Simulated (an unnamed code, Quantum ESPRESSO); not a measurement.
# N (P6_3/mmc): what a setting does to the phonons, part 3 of 6

Wanted: convergence of the phonon frequencies of N (P6_3/mmc).

Quantum ESPRESSO 7.5; DFT LDA, scalar-relativistic, plane waves, PseudoDojo stringent norm-conserving pseudopotentials.

So far. Step 5 (Linear response at Γ): The acoustic modes at Γ come out as far as 1.6 cm⁻¹ from zero, where they should vanish, a small numerical error; the Born charges miss their sum rule by 6.8e-4 e, which is good. The lowest optical mode is imaginary, 70i cm⁻¹, an instability at this level and on this k mesh. Step 6 (Modes with the sum rule): The rule moves no optical mode by more than 0.1 cm⁻¹. The relaxed cell has a = 3.515, c = 6.833 Å (conventional setting).

### Step 7. Response at one wavevector, tr2_ph 1e-08

tr2_ph bounds the squared change of the induced potential; errors in the frequencies go with its root.

It starts from a fresh copy of the ground state of step 4.

Contents of ph.in:

```
phonons
&inputph
   prefix = 'x'
   outdir = './tmp'
   fildyn = 's.dyn'
   tr2_ph = 1.0d-08
/
0.499999999988 0.288675135095 0.257227304169
```

The run is started by

```sh
$ OMP_NUM_THREADS=1 mpirun -n 4 ph.x -nk 4 -in ph.in > ph.out
```

The program printed:

```text
[banners, grids, parts of the stress and lines that vanish by symmetry left out]
[banner, memory and clock lines left out]
Program PHONON v.7.5

     ./tmp/x.save/

     IMPORTANT: XC functional enforced from input :
     Exchange-correlation= PW
                           (   1   4   0   0   0   0   0)
     Any further DFT definition will be discarded
     Please, verify this is what you really want

     G-vector sticks info

     Reading collected, re-writing distributed wavefunctions in ./tmp/

     Number and degeneracy of irreps per q-point
       N         xq(1)         xq(2)         xq(3)   N irreps
       1   0.500000000   0.288675135   0.257227304       6
        2   2   2   2   2   2

     Calculation of q =    0.5000000   0.2886751   0.2572273

     G-vector sticks info

     Title:
     phonons

     bravais-lattice index     =            0
     lattice parameter (alat)  =       6.6433  a.u.
     unit-cell volume          =     493.5506 (a.u.)^3
     number of atoms/cell      =            4
     number of atomic types    =            1
     number of electrons       =        20.00
     number of Kohn-Sham states=           12
     kinetic-energy cutoff     =      84.0000  Ry
     charge density cutoff     =     336.0000  Ry
     Exchange-correlation= PW
                           (   1   4   0   0   0   0   0)

     celldm(1)=   6.643282  celldm(2)=   0.000000  celldm(3)=   0.000000
     celldm(4)=   0.000000  celldm(5)=   0.000000  celldm(6)=   0.000000

     crystal axes: (cart. coord. in units of alat)
               a(1) = (   1.000000   0.000000   0.000000 )
               a(2) = (  -0.500000   0.866025   0.000000 )
               a(3) = (   0.000000   0.000000   1.943806 )

     reciprocal axes: (cart. coord. in units 2 pi/alat)
               b(1) = (  1.000000  0.577350 -0.000000 )
               b(2) = (  0.000000  1.154701  0.000000 )
               b(3) = (  0.000000 -0.000000  0.514455 )

     PseudoPot. # 1 for N  read from file:
     ./pseudo/N.upf
     Pseudo is Norm-conserving + core correction, Zval =  5.0
     Using radial grid of 1058 points,  4 beta functions with:
                l(1) =   0
                l(2) =   0
                l(3) =   1
                l(4) =   1

     atomic species   valence    mass     pseudopotential
     N                 5.00    14.00700     N ( 1.00)

     24 Sym. Ops., with inversion, found

   Cartesian axes

     site n.     atom                  positions (alat units)
         1        N      tau(   1) = (  -0.0000000   0.5773503   0.6421120  )
         2        N      tau(   2) = (  -0.0000000   0.5773503   0.3297910  )
         3        N      tau(   3) = (   0.5000000   0.2886751   1.6140151  )
         4        N      tau(   4) = (   0.5000000   0.2886751   1.3016940  )

     number of k points=    78
                       cart. coord. in units 2pi/alat
        k(    1) = (   0.0000000   0.0000000   0.0000000), wk =   0.0138889
        k(    2) = (   0.5000000   0.2886751   0.2572273), wk =   0.0000000
        k(    3) = (   0.0000000   0.0000000   0.1286137), wk =   0.0277778
        [... further k-points left out ...]

     Dense  grid:    51429 G-vectors     FFT dimensions: (  40,  40,  80)

     The potential is recalculated from file :
     .x.save/charge-density

     Starting wfcs are   16 atomic wfcs

     Band Structure Calculation
     Davidson diagonalization with overlap

     ethr =  5.00E-11,  avg # of iterations = 16.8

     End of band structure calculation

          k = 0.0000 0.0000 0.0000 (  6445 PWs)   bands (ev):

   -23.0591 -23.0046  -8.9143  -7.3646  -6.2521  -6.1201  -6.1201  -5.9972
    -5.9972  -4.2143   3.5954   3.5954

          k = 0.5000 0.2887 0.2572 (  6416 PWs)   bands (ev):

   -22.9415 -22.9415  -8.0004  -8.0004  -6.8702  -6.8702  -6.2546  -6.2546
    -4.8465  -4.8465   2.6489   2.6489

     [... levels at further k-points left out ...]

     highest occupied, lowest unoccupied level (ev):    -4.2143    2.1017

     Writing config to output data dir .x.save/ :
     XML data file

     phonons

     bravais-lattice index     =            0
     lattice parameter (alat)  =       6.6433  a.u.
     unit-cell volume          =     493.5506 (a.u.)^3
     number of atoms/cell      =            4
     number of atomic types    =            1
     kinetic-energy cut-off    =      84.0000  Ry
     charge density cut-off    =     336.0000  Ry
     convergence threshold     =      1.0E-08
     beta                      =       0.7000
     number of iterations used =            4
     Exchange-correlation= PW
                           (   1   4   0   0   0   0   0)

     celldm(1)=    6.64328  celldm(2)=    0.00000  celldm(3)=    0.00000
     celldm(4)=    0.00000  celldm(5)=    0.00000  celldm(6)=    0.00000

     crystal axes: (cart. coord. in units of alat)
               a(1) = (  1.0000  0.0000  0.0000 )
               a(2) = ( -0.5000  0.8660  0.0000 )
               a(3) = (  0.0000  0.0000  1.9438 )

     reciprocal axes: (cart. coord. in units 2 pi/alat)
               b(1) = (  1.0000  0.5774 -0.0000 )
               b(2) = (  0.0000  1.1547  0.0000 )
               b(3) = (  0.0000 -0.0000  0.5145 )

     Atoms inside the unit cell:

     Cartesian axes

     site n.  atom      mass           positions (alat units)
        1  N      14.0070   tau(    1) = (   -0.00000    0.57735    0.64211  )
        2  N      14.0070   tau(    2) = (   -0.00000    0.57735    0.32979  )
        3  N      14.0070   tau(    3) = (    0.50000    0.28868    1.61402  )
        4  N      14.0070   tau(    4) = (    0.50000    0.28868    1.30169  )

     Computing dynamical matrix for
                    q = (   0.5000000   0.2886751   0.2572273 )

      9 Sym.Ops. (with q -> -q+G )

     G cutoff =  375.6167  (  51429 G-vectors)     FFT grid: ( 40, 40, 80)
     number of k points=    78
                       cart. coord. in units 2pi/alat
        k(    1) = (   0.0000000   0.0000000   0.0000000), wk =   0.0138889
        k(    2) = (   0.5000000   0.2886751   0.2572273), wk =   0.0000000
        k(    3) = (   0.0000000   0.0000000   0.1286137), wk =   0.0277778
        [... further k-points left out ...]

     PseudoPot. # 1 for N  read from file:
     ./pseudo/N.upf
     Pseudo is Norm-conserving + core correction, Zval =  5.0
     Using radial grid of 1058 points,  4 beta functions with:
                l(1) =   0
                l(2) =   0
                l(3) =   1
                l(4) =   1

     Atomic displacements:
     There are    6 irreducible representations

     Representation     1      2 modes -  To be done

     Representation     2      2 modes -  To be done

     Representation     3      2 modes -  To be done

     Representation     4      2 modes -  To be done

     Representation     5      2 modes -  To be done

     Representation     6      2 modes -  To be done

     Message from routine init_vloc:
     Interpolation table for Vloc re-allocated

     Alpha used in Ewald sum =   2.8000

     Representation #   1 modes #   1   2

     Self-consistent Calculation

      iter #   1   av.it.:   7.9
      thresh= 1.000E-02 alpha_mix =  0.700 |ddv_scf|^2 =  9.316E-07

      iter #   2   av.it.:  13.6
      thresh= 9.652E-05 alpha_mix =  0.700 |ddv_scf|^2 =  3.265E-06

      iter #   3   av.it.:  12.3
      thresh= 1.807E-04 alpha_mix =  0.700 |ddv_scf|^2 =  2.359E-08

      iter #   4   av.it.:  12.4
      thresh= 1.536E-05 alpha_mix =  0.700 |ddv_scf|^2 =  2.754E-09

     End of self-consistent calculation

     Convergence has been achieved

     Representation #   2 modes #   3   4

     Self-consistent Calculation

      iter #   1   av.it.:   7.9
      thresh= 1.000E-02 alpha_mix =  0.700 |ddv_scf|^2 =  5.151E-07

      iter #   2   av.it.:  13.7
      thresh= 7.177E-05 alpha_mix =  0.700 |ddv_scf|^2 =  4.321E-07

      iter #   3   av.it.:  13.0
      thresh= 6.574E-05 alpha_mix =  0.700 |ddv_scf|^2 =  1.670E-07

      iter #   4   av.it.:  12.4
      thresh= 4.086E-05 alpha_mix =  0.700 |ddv_scf|^2 =  4.246E-10

     End of self-consistent calculation

     Convergence has been achieved

     Representation #   3 modes #   5   6

     Self-consistent Calculation

      iter #   1   av.it.:   7.5
      thresh= 1.000E-02 alpha_mix =  0.700 |ddv_scf|^2 =  3.463E-07

      iter #   2   av.it.:  12.8
      thresh= 5.885E-05 alpha_mix =  0.700 |ddv_scf|^2 =  2.548E-08

      iter #   3   av.it.:  12.6
      thresh= 1.596E-05 alpha_mix =  0.700 |ddv_scf|^2 =  1.025E-10

     End of self-consistent calculation

     Convergence has been achieved

     Representation #   4 modes #   7   8

     Self-consistent Calculation

      iter #   1   av.it.:   7.0
      thresh= 1.000E-02 alpha_mix =  0.700 |ddv_scf|^2 =  6.543E-08

      iter #   2   av.it.:  12.9
      thresh= 2.558E-05 alpha_mix =  0.700 |ddv_scf|^2 =  1.326E-09

     End of self-consistent calculation

     Convergence has been achieved

     Representation #   5 modes #   9  10

     Self-consistent Calculation

      iter #   1   av.it.:   8.0
      thresh= 1.000E-02 alpha_mix =  0.700 |ddv_scf|^2 =  8.099E-07

      iter #   2   av.it.:  13.6
      thresh= 9.000E-05 alpha_mix =  0.700 |ddv_scf|^2 =  1.062E-06

      iter #   3   av.it.:  12.8
      thresh= 1.030E-04 alpha_mix =  0.700 |ddv_scf|^2 =  1.370E-07

      iter #   4   av.it.:  12.6
      thresh= 3.702E-05 alpha_mix =  0.700 |ddv_scf|^2 =  2.248E-10

     End of self-consistent calculation

     Convergence has been achieved

     Representation #   6 modes #  11  12

     Self-consistent Calculation

      iter #   1   av.it.:   8.0
      thresh= 1.000E-02 alpha_mix =  0.700 |ddv_scf|^2 =  1.675E-06

      iter #   2   av.it.:  13.4
      thresh= 1.294E-04 alpha_mix =  0.700 |ddv_scf|^2 =  8.395E-07

      iter #   3   av.it.:  12.9
      thresh= 9.162E-05 alpha_mix =  0.700 |ddv_scf|^2 =  1.875E-07

      iter #   4   av.it.:  12.4
      thresh= 4.330E-05 alpha_mix =  0.700 |ddv_scf|^2 =  3.302E-10

     End of self-consistent calculation

     Convergence has been achieved

     Number of q in the star =    3
     List of q in the star:
          1   0.500000000   0.288675135   0.257227304
          2   0.000000000  -0.577350269  -0.257227304
          3  -0.500000000   0.288675134  -0.257227304

     Diagonalizing the dynamical matrix

     q = (    0.500000000   0.288675135   0.257227304 )

 **************************************************************************
     freq (    1) =     -25.525547 [THz] =    -851.440602 [cm-1]
     freq (    2) =     -25.525547 [THz] =    -851.440602 [cm-1]
     freq (    3) =     -17.845303 [THz] =    -595.255223 [cm-1]
     freq (    4) =     -17.845303 [THz] =    -595.255223 [cm-1]
     freq (    5) =     -14.627707 [THz] =    -487.927791 [cm-1]
     freq (    6) =     -14.627707 [THz] =    -487.927791 [cm-1]
     freq (    7) =       6.541277 [THz] =     218.193519 [cm-1]
     freq (    8) =       6.541277 [THz] =     218.193519 [cm-1]
     freq (    9) =      23.282563 [THz] =     776.622705 [cm-1]
     freq (   10) =      23.282563 [THz] =     776.622705 [cm-1]
     freq (   11) =      70.016149 [THz] =    2335.487327 [cm-1]
     freq (   12) =      70.016149 [THz] =    2335.487327 [cm-1]
 **************************************************************************
```

### Step 8. Response at one wavevector, tr2_ph 1e-10

It starts from a fresh copy of the ground state of step 4.

Edit ph.in of step 7 so:

```diff
@@ -5,3 +5,3 @@
    fildyn = 's.dyn'
-   tr2_ph = 1.0d-08
+   tr2_ph = 1.0d-10
 /
```

The program printed:

```text
[banners, grids, parts of the stress and lines that vanish by symmetry left out]
[banner, memory and clock lines left out]
Program PHONON v.7.5

[...]
Exchange-correlation= PW
                           (   1   4   0   0   0   0   0)
[...]
kinetic-energy cutoff     =      84.0000  Ry
     charge density cutoff     =     336.0000  Ry
     Exchange-correlation= PW
                           (   1   4   0   0   0   0   0)
[...]
24 Sym. Ops., with inversion, found
[...]
number of k points=    78
[...]
End of band structure calculation
[...]
highest occupied, lowest unoccupied level (ev):    -4.2143    2.1017
[...]
kinetic-energy cut-off    =      84.0000  Ry
     charge density cut-off    =     336.0000  Ry
     convergence threshold     =      1.0E-10
[...]
Exchange-correlation= PW
                           (   1   4   0   0   0   0   0)
[...]
End of self-consistent calculation
     Convergence has been achieved
     Representation #   5 modes #   9  10
[...]
End of self-consistent calculation
     Convergence has been achieved
     Representation #   6 modes #  11  12
[...]
End of self-consistent calculation
     Convergence has been achieved
[...]
q = (    0.500000000   0.288675135   0.257227304 )
[...]
freq (    1) =     -11.371790 [THz] =    -379.322095 [cm-1]
     freq (    2) =     -11.371790 [THz] =    -379.322095 [cm-1]
     freq (    3) =      -7.547196 [THz] =    -251.747352 [cm-1]
     freq (    4) =      -7.547196 [THz] =    -251.747352 [cm-1]
     freq (    5) =      -5.492085 [THz] =    -183.196227 [cm-1]
     freq (    6) =      -5.492085 [THz] =    -183.196227 [cm-1]
     freq (    7) =      -3.173401 [THz] =    -105.853264 [cm-1]
     freq (    8) =      -3.173401 [THz] =    -105.853264 [cm-1]
     freq (    9) =       6.153906 [THz] =     205.272202 [cm-1]
     freq (   10) =       6.153906 [THz] =     205.272202 [cm-1]
     freq (   11) =      70.660303 [THz] =    2356.974012 [cm-1]
     freq (   12) =      70.660303 [THz] =    2356.974012 [cm-1]
 **************************************************************************
```

### Step 9. Response at one wavevector, tr2_ph 1e-12

It starts from a fresh copy of the ground state of step 4.

Edit ph.in of step 8 so:

```diff
@@ -5,3 +5,3 @@
    fildyn = 's.dyn'
-   tr2_ph = 1.0d-10
+   tr2_ph = 1.0d-12
 /
```

The program printed:

```text
[banners, grids, parts of the stress and lines that vanish by symmetry left out]
[banner, memory and clock lines left out]
Program PHONON v.7.5

[...]
Exchange-correlation= PW
                           (   1   4   0   0   0   0   0)
[...]
kinetic-energy cutoff     =      84.0000  Ry
     charge density cutoff     =     336.0000  Ry
     Exchange-correlation= PW
                           (   1   4   0   0   0   0   0)
[...]
24 Sym. Ops., with inversion, found
[...]
number of k points=    78
[...]
End of band structure calculation
[...]
highest occupied, lowest unoccupied level (ev):    -4.2143    2.1017
[...]
kinetic-energy cut-off    =      84.0000  Ry
     charge density cut-off    =     336.0000  Ry
     convergence threshold     =      1.0E-12
[...]
Exchange-correlation= PW
                           (   1   4   0   0   0   0   0)
[...]
End of self-consistent calculation
     Convergence has been achieved
     Representation #   5 modes #   9  10
[...]
End of self-consistent calculation
     Convergence has been achieved
     Representation #   6 modes #  11  12
[...]
End of self-consistent calculation
     Convergence has been achieved
[...]
q = (    0.500000000   0.288675135   0.257227304 )
[...]
freq (    1) =      -1.712322 [THz] =     -57.116906 [cm-1]
     freq (    2) =      -1.712322 [THz] =     -57.116906 [cm-1]
     freq (    3) =      -1.013987 [THz] =     -33.822977 [cm-1]
     freq (    4) =      -1.013987 [THz] =     -33.822977 [cm-1]
     freq (    5) =       1.624389 [THz] =      54.183796 [cm-1]
     freq (    6) =       1.624389 [THz] =      54.183796 [cm-1]
     freq (    7) =       2.248601 [THz] =      75.005259 [cm-1]
     freq (    8) =       2.248601 [THz] =      75.005259 [cm-1]
     freq (    9) =       3.909140 [THz] =     130.394886 [cm-1]
     freq (   10) =       3.909140 [THz] =     130.394886 [cm-1]
     freq (   11) =      70.814580 [THz] =    2362.120121 [cm-1]
     freq (   12) =      70.814580 [THz] =    2362.120121 [cm-1]
 **************************************************************************
```

### Step 10. Response at one wavevector, tr2_ph 1e-14

It starts from a fresh copy of the ground state of step 4.

Edit ph.in of step 9 so:

```diff
@@ -5,3 +5,3 @@
    fildyn = 's.dyn'
-   tr2_ph = 1.0d-12
+   tr2_ph = 1.0d-14
 /
```

The program printed:

```text
[banners, grids, parts of the stress and lines that vanish by symmetry left out]
[banner, memory and clock lines left out]
Program PHONON v.7.5

[...]
Exchange-correlation= PW
                           (   1   4   0   0   0   0   0)
[...]
kinetic-energy cutoff     =      84.0000  Ry
     charge density cutoff     =     336.0000  Ry
     Exchange-correlation= PW
                           (   1   4   0   0   0   0   0)
[...]
24 Sym. Ops., with inversion, found
[...]
number of k points=    78
[...]
End of band structure calculation
[...]
highest occupied, lowest unoccupied level (ev):    -4.2143    2.1017
[...]
kinetic-energy cut-off    =      84.0000  Ry
     charge density cut-off    =     336.0000  Ry
     convergence threshold     =      1.0E-14
[...]
Exchange-correlation= PW
                           (   1   4   0   0   0   0   0)
[...]
End of self-consistent calculation
     Convergence has been achieved
     Representation #   5 modes #   9  10
[...]
End of self-consistent calculation
     Convergence has been achieved
     Representation #   6 modes #  11  12
[...]
End of self-consistent calculation
     Convergence has been achieved
[...]
q = (    0.500000000   0.288675135   0.257227304 )
[...]
freq (    1) =      -1.520087 [THz] =     -50.704649 [cm-1]
     freq (    2) =      -1.520087 [THz] =     -50.704649 [cm-1]
     freq (    3) =      -0.391028 [THz] =     -13.043286 [cm-1]
     freq (    4) =      -0.391028 [THz] =     -13.043286 [cm-1]
     freq (    5) =       1.799298 [THz] =      60.018127 [cm-1]
     freq (    6) =       1.799298 [THz] =      60.018127 [cm-1]
     freq (    7) =       3.008708 [THz] =     100.359683 [cm-1]
     freq (    8) =       3.008708 [THz] =     100.359683 [cm-1]
     freq (    9) =       3.068926 [THz] =     102.368356 [cm-1]
     freq (   10) =       3.068926 [THz] =     102.368356 [cm-1]
     freq (   11) =      70.820045 [THz] =    2362.302431 [cm-1]
     freq (   12) =      70.820045 [THz] =    2362.302431 [cm-1]
 **************************************************************************
```

### Step 11. Response at one wavevector, tr2_ph 1e-16

It starts from a fresh copy of the ground state of step 4.

Edit ph.in of step 10 so:

```diff
@@ -5,3 +5,3 @@
    fildyn = 's.dyn'
-   tr2_ph = 1.0d-14
+   tr2_ph = 1.0d-16
 /
```

The program printed:

```text
[banners, grids, parts of the stress and lines that vanish by symmetry left out]
[banner, memory and clock lines left out]
Program PHONON v.7.5

[...]
Exchange-correlation= PW
                           (   1   4   0   0   0   0   0)
[...]
kinetic-energy cutoff     =      84.0000  Ry
     charge density cutoff     =     336.0000  Ry
     Exchange-correlation= PW
                           (   1   4   0   0   0   0   0)
[...]
24 Sym. Ops., with inversion, found
[...]
number of k points=    78
[...]
End of band structure calculation
[...]
highest occupied, lowest unoccupied level (ev):    -4.2143    2.1017
[...]
kinetic-energy cut-off    =      84.0000  Ry
     charge density cut-off    =     336.0000  Ry
     convergence threshold     =      1.0E-16
[...]
Exchange-correlation= PW
                           (   1   4   0   0   0   0   0)
[...]
End of self-consistent calculation
     Convergence has been achieved
     Representation #   5 modes #   9  10
[...]
End of self-consistent calculation
     Convergence has been achieved
     Representation #   6 modes #  11  12
[...]
End of self-consistent calculation
     Convergence has been achieved
[...]
q = (    0.500000000   0.288675135   0.257227304 )
[...]
freq (    1) =      -1.528310 [THz] =     -50.978940 [cm-1]
     freq (    2) =      -1.528310 [THz] =     -50.978940 [cm-1]
     freq (    3) =       0.755670 [THz] =      25.206431 [cm-1]
     freq (    4) =       0.755670 [THz] =      25.206431 [cm-1]
     freq (    5) =       1.853057 [THz] =      61.811342 [cm-1]
     freq (    6) =       1.853057 [THz] =      61.811342 [cm-1]
     freq (    7) =       2.999278 [THz] =     100.045156 [cm-1]
     freq (    8) =       2.999278 [THz] =     100.045156 [cm-1]
     freq (    9) =       3.063075 [THz] =     102.173178 [cm-1]
     freq (   10) =       3.063075 [THz] =     102.173178 [cm-1]
     freq (   11) =      70.822195 [THz] =    2362.374154 [cm-1]
     freq (   12) =      70.822195 [THz] =    2362.374154 [cm-1]
 **************************************************************************
```

The highest mode lies at 2362.4 cm⁻¹, +0.1 from the run before, and the lowest at 51.0i cm⁻¹; 48 response iterations.

[end of part 3 of 6]

[Host names and launcher messages were left out of these logs when they were recorded.]

[Logs are printed without paths, hosts, clocks, repeated set-up lines and the standing remarks that a program may print on its own settings, such as how far it seeks lower states.]

[Hosts, paths, dates, database ids (printed as entryN), source tags and the programs' standing remarks are cut or masked in the printed files.]
